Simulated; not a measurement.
# Magnetic state of MnBr2 from several starts, part 2 of 2

Aim: find out whether MnBr2 carries moments, and which collinear order costs least.

Plane-wave spin-polarised DFT; first run at PBEsol with U = 4 eV on Mn d; each input names its own settings.

So far, largest site moment (μB): step 2 (start 1: ferro +) 4.55; step 3 (run 2 (antiferro q=(0,1/2,0) +−)) 4.54; step 4 (order 3, typed as antiferro q=(0,1/2,1/2) +−) 4.54; step 5 (run 4 (antiferro q=(0,0,1/2) +−)) 4.55.

The database entry behind the starting cell has ideal inner coordinates that were not refined, so it need not match the best structure at ambient conditions.

## 6. Run 5 (antiferro q=(0,1/2,0) +−)

Level of this step: PBEsol with U = 4 eV on Mn d; plane-wave spin-polarised DFT, collinear, default PAW files, self-consistent single point.

The same order again, its shells started from the orbital state of the lowest run.

File input.yaml:

```yaml
crystal:
  lattice:
    - [3.82, 0.0, 0.0]
    - [-3.82, 6.616434085, 0.0]
    - [0.0, 0.0, 6.19]
  atoms:
    - { symbol: Mn, position: [0.0, 0.0, 0.0], spin: 4.5 }
    - { symbol: Mn, position: [0.0, 0.5, 0.0], spin: -4.5 }
    - { symbol: Br, position: [0.3333333333, 0.3333333334, 0.25] }
    - { symbol: Br, position: [0.3333333333, 0.8333333333, 0.25] }
    - { symbol: Br, position: [0.6666666667, 0.1666666666, 0.75] }
    - { symbol: Br, position: [0.6666666667, 0.6666666666, 0.75] }
magnetization:
  spin_polarized: true
kpoints:
  mp_grid: { grid: [8, 4, 6] }
hamiltonian:
  xc: pbesol
  hubbard:
    occupation_matrices:
      a0_more:
        matrix:
          - [0.998, 0.0, 0.0, 0.0, 0.0]
          - [0.0, 0.9976, 0.0, 0.0, -0.0003]
          - [0.0, 0.0, 0.9976, -0.0003, 0.0]
          - [0.0, 0.0, -0.0003, 0.9978, 0.0]
          - [0.0, -0.0003, 0.0, 0.0, 0.9978]
      a0_less:
        matrix:
          - [0.0198, 0.0, 0.0, 0.0, 0.0]
          - [0.0, 0.0719, 0.0, 0.0, 0.0379]
          - [0.0, 0.0, 0.0719, 0.0379, 0.0]
          - [0.0, 0.0, 0.0379, 0.0483, 0.0]
          - [0.0, 0.0379, 0.0, 0.0, 0.0483]
    sites:
      - { site: 0, l: d, u_eff: 4.0, starting_ns: [{ spin: up, occupation_matrix: a0_more }, { spin: down, occupation_matrix: a0_less }] }
      - { site: 1, l: d, u_eff: 4.0, starting_ns: [{ spin: up, occupation_matrix: a0_less }, { spin: down, occupation_matrix: a0_more }] }
scf:
  occupations: { method: fermi_dirac, width: 0.02 }
  lower_state_search: "off"
checkpoint:
  write: ground.run
  compress: false
  write_wavefunctions: false
  write_every: 100000
```

Run with:

```console
$ dft run input.yaml --threads 2 --pin off --max-ram 5120MiB --backend cpu --events-out ev --progress --plain --runs-dir out
```

Numbers of over 12 decimals in the logs are rounded to 6 here.

The program printed:

```text
[...]
Crystal: 6 atoms, lattice volume = 156.451 Å³
Basis set: ecut = 420 eV, 3079 PW (Γ)
Bands: 41, of which v1, the nominal top of the filled ones, is band 29 counted from 1 (28 counted from 0)
Symmetry: 4 space group operations
[...]
k-points: 66 of 192
[...]
Starting moments: Σ|m| = 9 μB on 2 of 6 sites
[...]
Free energy (F): -18686.299468 eV
[...]
Internal energy: -18686.299468 eV  (E = F + TS)
E sigma→0 (E₀):  -18686.299468 eV
Fermi energy:    6.251698 eV
[...]
--- Specified on-site occupations, and those of the state reported ---
  electrons in the specified blocks: 10.4980 specified, 10.5035 found
[...]
Occupation matrices written to <dir>
[key lines of the parts left out:]
SCF converged after 13 iterations
Magnetization: 0.0000 μB (29.0000 up, 29.0000 down)
```

It took 53 s on 2 threads of Arm Neoverse V1, shared host; peak memory 0.94 GiB; 1.8 min of CPU time.

The run ends antiferromagnetic, with moments up to 4.54 μB, 0.326 meV an atom below the first run in free energy.

It ends on the same state as the earlier run of this order.

## 7. Order 6, typed as antiferro q=(0,1/2,1/2) +−

An open shell under U can end in several orbital states, so this order is run again from the occupation matrices of the lowest run so far.

input.yaml, the sections that differ from step 6:

```yaml
crystal:
  lattice:
    - [3.82, 0.0, 0.0]
    - [-3.82, 6.616434085, 0.0]
    - [-1.91, 3.3082170425, 6.19]
  atoms:
    - { symbol: Mn, position: [0.0, 0.0, 0.0], spin: 4.5 }
    - { symbol: Mn, position: [0.0, 0.5, 0.0], spin: -4.5 }
    - { symbol: Br, position: [0.3333333333, 0.2083333333, 0.25] }
    - { symbol: Br, position: [0.3333333333, 0.7083333333, 0.25] }
    - { symbol: Br, position: [0.6666666667, 0.7916666666, 0.75] }
    - { symbol: Br, position: [0.6666666667, 0.2916666666, 0.75] }
kpoints:
  mp_grid: { grid: [10, 5, 10] }
# magnetization, hamiltonian, scf, checkpoint: as in step 6
```

The program printed:

```text
[...]
Crystal: 6 atoms, lattice volume = 156.451 Å³
Basis set: ecut = 420 eV, 3045 PW (Γ)
Bands: 41, of which v1, the nominal top of the filled ones, is band 29 counted from 1 (28 counted from 0)
Symmetry: 4 space group operations
[...]
k-points: 141 of 500
[...]
Starting moments: Σ|m| = 9 μB on 2 of 6 sites
[...]
Free energy (F): -18686.299104 eV
[...]
Internal energy: -18686.299104 eV  (E = F + TS)
E sigma→0 (E₀):  -18686.299104 eV
Fermi energy:    6.246631 eV
[...]
--- Specified on-site occupations, and those of the state reported ---
  electrons in the specified blocks: 10.4980 specified, 10.5031 found
[...]
Occupation matrices written to <dir>
[key lines of the parts left out:]
SCF converged after 12 iterations
Magnetization: 0.0000 μB (29.0000 up, 29.0000 down)
```

Wall time 48 s (2 threads); peak memory 1.4 GiB.

The run ends antiferromagnetic, with moments up to 4.54 μB, 0.265 meV an atom below the first run in free energy.

It ends on the same state as the earlier run of this order.

## 8. Run 7 (ferro +)

An open shell under U can end in several orbital states, so this order is run again from the occupation matrices of the lowest run so far.

File input.yaml:

```yaml
crystal:
  lattice:
    - [3.82, 0.0, 0.0]
    - [-1.91, 3.3082170425, 0.0]
    - [0.0, 0.0, 6.19]
  atoms:
    - { symbol: Mn, position: [0.0, 0.0, 0.0], spin: 4.5 }
    - { symbol: Br, position: [0.3333333333, 0.6666666667, 0.25] }
    - { symbol: Br, position: [0.6666666667, 0.3333333333, 0.75] }
magnetization:
  spin_polarized: true
kpoints:
  mp_grid: { grid: [8, 8, 6] }
hamiltonian:
  xc: pbesol
  hubbard:
    occupation_matrices:
      a0_more:
        matrix:
          - [0.998, 0.0, 0.0, 0.0, 0.0]
          - [0.0, 0.9976, 0.0, 0.0, -0.0003]
          - [0.0, 0.0, 0.9976, -0.0003, 0.0]
          - [0.0, 0.0, -0.0003, 0.9978, 0.0]
          - [0.0, -0.0003, 0.0, 0.0, 0.9978]
      a0_less:
        matrix:
          - [0.0198, 0.0, 0.0, 0.0, 0.0]
          - [0.0, 0.0719, 0.0, 0.0, 0.0379]
          - [0.0, 0.0, 0.0719, 0.0379, 0.0]
          - [0.0, 0.0, 0.0379, 0.0483, 0.0]
          - [0.0, 0.0379, 0.0, 0.0, 0.0483]
    sites:
      - { site: 0, l: d, u_eff: 4.0, starting_ns: [{ spin: up, occupation_matrix: a0_more }, { spin: down, occupation_matrix: a0_less }] }
scf:
  occupations: { method: fermi_dirac, width: 0.02 }
  lower_state_search: "off"
checkpoint:
  write: ground.run
  compress: false
  write_wavefunctions: false
  write_every: 100000
```

The program printed:

```text
[...]
Crystal: 3 atoms, lattice volume = 78.225 Å³
Basis set: ecut = 420 eV, 1521 PW (Γ)
Bands: 21, of which v1, the nominal top of the filled ones, is band 15 counted from 1 (14 counted from 0)
Symmetry: 12 space group operations
[...]
k-points: 50 of 384
[...]
Starting moments: Σ|m| = 4.5 μB on 1 of 3 sites
[...]
Per-site moments (μB) at R_I (Å): [(4.548590, 1.111371), (0.055062, 1.111371), (0.055062, 1.111371)]
Free energy (F): -9343.148756 eV
[...]
Internal energy: -9343.148756 eV  (E = F + TS)
E sigma→0 (E₀):  -9343.148756 eV
Fermi energy:    6.223154 eV
[...]
--- Specified on-site occupations, and those of the state reported ---
  electrons in the specified blocks: 5.2490 specified, 5.2498 found
[...]
Occupation matrices written to <dir>
[key lines of the parts left out:]
SCF converged after 11 iterations
Magnetization: 5.0000 μB (17.0000 up, 12.0000 down)
```

Wall time 6.7 s (2 threads); peak memory 0.43 GiB; 13 s of CPU time.

The run ends ferromagnetic, with moments up to 4.55 μB.

It ends on the same state as the earlier run of this order.

## 9. The states side by side

Lowest of the starts tried; no proof of the ground state. Ranking, by row:

```
               typed order        final state  order kept  energy over the lowest (meV an atom)  energy (meV a magnetic atom)  largest moment (μB)  net moment (μB a cell)  atoms
  antiferro q=(0,0,1/2) +-  antiferromagnetic         yes                                     0                             0                4.547                       0      6
  antiferro q=(0,1/2,0) +-  antiferromagnetic         yes                                 0.035                         0.105                4.539                       0      6
antiferro q=(0,1/2,1/2) +-  antiferromagnetic         yes                                 0.096                         0.287                 4.54                       0      6
                   ferro +      ferromagnetic         yes                                 0.361                         1.083                4.549                       5      3
```

## 10. Against a Heisenberg model

Couplings from a run on the lowest state (constrained moments), the nearest shells, then any above a tenth of the largest J:

```
 pair  distance (Å)  mean J (meV)  range within the shell (meV)
Mn–Mn          3.82       -0.0999                             0
Mn–Mn          6.19       -0.0216                             0
Mn–Mn          6.62       -0.0325                             0
Mn–Mn          7.27       -0.0263                             0
Mn–Mn          7.64       -0.0717                             0
Mn–Mn          9.06       -0.0119                         0.023
Mn–Mn          9.83       -7.7e-4                             0
Mn–Mn         10.11       -2.0e-4                             0
```

With E = −Σ J e·e over ordered pairs, summed pair by pair out to 11.46 Å, the orders cost (meV a magnetic atom):

```
               typed order  self-consistent  from the couplings
  antiferro q=(0,0,1/2) +-              0.0                 0.0
  antiferro q=(0,1/2,0) +-              0.1                -0.7
antiferro q=(0,1/2,1/2) +-              0.3                -0.5
                   ferro +              1.1                 1.0
```

## 11. Results

```json
{"lowest state found": "antiferromagnetic (typed antiferro q=(0,0,1/2) +−)", "largest site moment in that state": "4.55 μB", "net moment a cell in that state": "0 μB", "next state": "antiferromagnetic, 0.105 meV a magnetic atom higher"}
```

What this shows: Of the runs that finished, the antiferromagnetic state from the start «antiferro q=(0,0,1/2) +−» lies lowest, with moments up to 4.55 μB, 0.10 meV a magnetic atom below the next, another antiferromagnetic state. The two lowest states lie so close that the mesh, the functional or spin–orbit coupling could swap them. The moments on Mn change by no more than 1 % between the orders, so they keep their size. A coupling run on the lowest state with moments reads a negative rotation (-2.1 meV a cell at q = (0.30, 0.30, 0.00) of its cell, a point of a coarse mesh), so another order, collinear or not, may lie lower; for orders in the ranking the self-consistent energies outweigh this reading. The couplings rank the orders otherwise than the self-consistent runs; why was not tested.

What this leaves open: The k meshes of the cells are not all equivalent, which blurs small differences. Only 4 distinct end states were reached, which is no proof of the ground state: further patterns and wavevectors are not in the ranking. The cell is a database entry; whether it is the phase that this substance takes at low temperature was not checked, so the results belong to this structure alone. The program's own search for lower states was off in the run that this rests on.

[Logs and program files are shortened in this print: banners, set-up blocks, solver, clock and traceback lines can be left out without a mark of their own.]

[Logs are printed without paths, hosts, clocks, repeated set-up lines and the standing remarks that a program may print on its own settings, such as how far it seeks lower states.]

[Hosts, paths, dates, database ids (printed as entryN), source tags and the programs' standing remarks are cut or masked in the printed files.]

[Where a cell is said to come from a database of computed structures, the database is the Materials Project.]
